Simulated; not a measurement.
Below: the Im ε against photon energy of KI, space group Fm-3m.

Computed with an electronic-structure code: DFT, PBE, plane-wave PAW, default files, scalar-relativistic, independent-particle optical response without local fields. Run with response mesh 10×10×10, line width 0.1 eV, cutoff 420 eV, fixed occupations. Excitons and phonon-assisted transitions are missing, and so are local fields; PBE gaps are as a rule too small, which pulls the onset down and ε∞ up.

The Im ε, any direction has structure finer than the step of the table below, so its rows give means over 0.5 eV, whole bins alone (the curve runs from 0 to 22 eV). Peaks (eV: height): 5.95: 6.62, 7.75: 6.82, 10.90: 1.47, 13.00: 1.77, 20.60: 1.81.

The Im ε, any direction by photon energy; means over each step:

photon energy (eV), Im ε, any direction and a bar:
```
      3.5       0.00 
      4.0       0.19 #
      4.5       0.68 ###
      5.0       1.07 #####
      5.5       3.22 ###############
      6.0       6.39 ##############################
      6.5       5.05 ########################
      7.0       3.51 #################
      7.5       5.42 #########################
      8.0       4.72 ######################
      8.5       3.43 ################
      9.0       2.95 ##############
      9.5       1.38 ######
     10.0       0.55 ###
     10.5       0.69 ###
     11.0       1.14 #####
     11.5       0.50 ##
     12.0       0.44 ##
     12.5       1.30 ######
     13.0       1.59 #######
     13.5       0.89 ####
     14.0       0.56 ###
     14.5       0.30 #
     15.0       0.29 #
     15.5       0.36 ##
     16.0       0.31 #
     16.5       0.25 #
     17.0       0.28 #
     17.5       0.47 ##
     18.0       0.58 ###
     18.5       0.61 ###
     19.0       0.75 ####
     19.5       0.90 ####
     20.0       0.92 ####
     20.5       1.60 ########
     21.0       0.89 ####
     21.5       0.51 ##
```

Q: What are the main numbers here, and why do they look so?

Distinct peaks of the Im ε, any direction stand at 5.95, 7.75, 10.90, 13.00 and 20.60 eV; the one at 7.75 eV is strongest. It passes 3 % of its top at 4.05 eV. Light drives vertical transitions, so the absorption sets in only above the least direct gap, 3.97 eV, apart from the broadening.

Cost of the run (SCF and optical response, PBE, KI, 2 atoms, k-mesh 6×6×6, cutoff 420 eV, dense mesh 10×10×10): 9.4 s of wall time on 4 threads of Intel Xeon Platinum 8488C (Sapphire Rapids), shared host.

[Logs are printed without paths, hosts, clocks, repeated set-up lines and the standing remarks that a program may print on its own settings, such as how far it seeks lower states.]

[Hosts, paths, dates, database ids (printed as entryN), source tags and the programs' standing remarks are cut or masked in the printed files.]
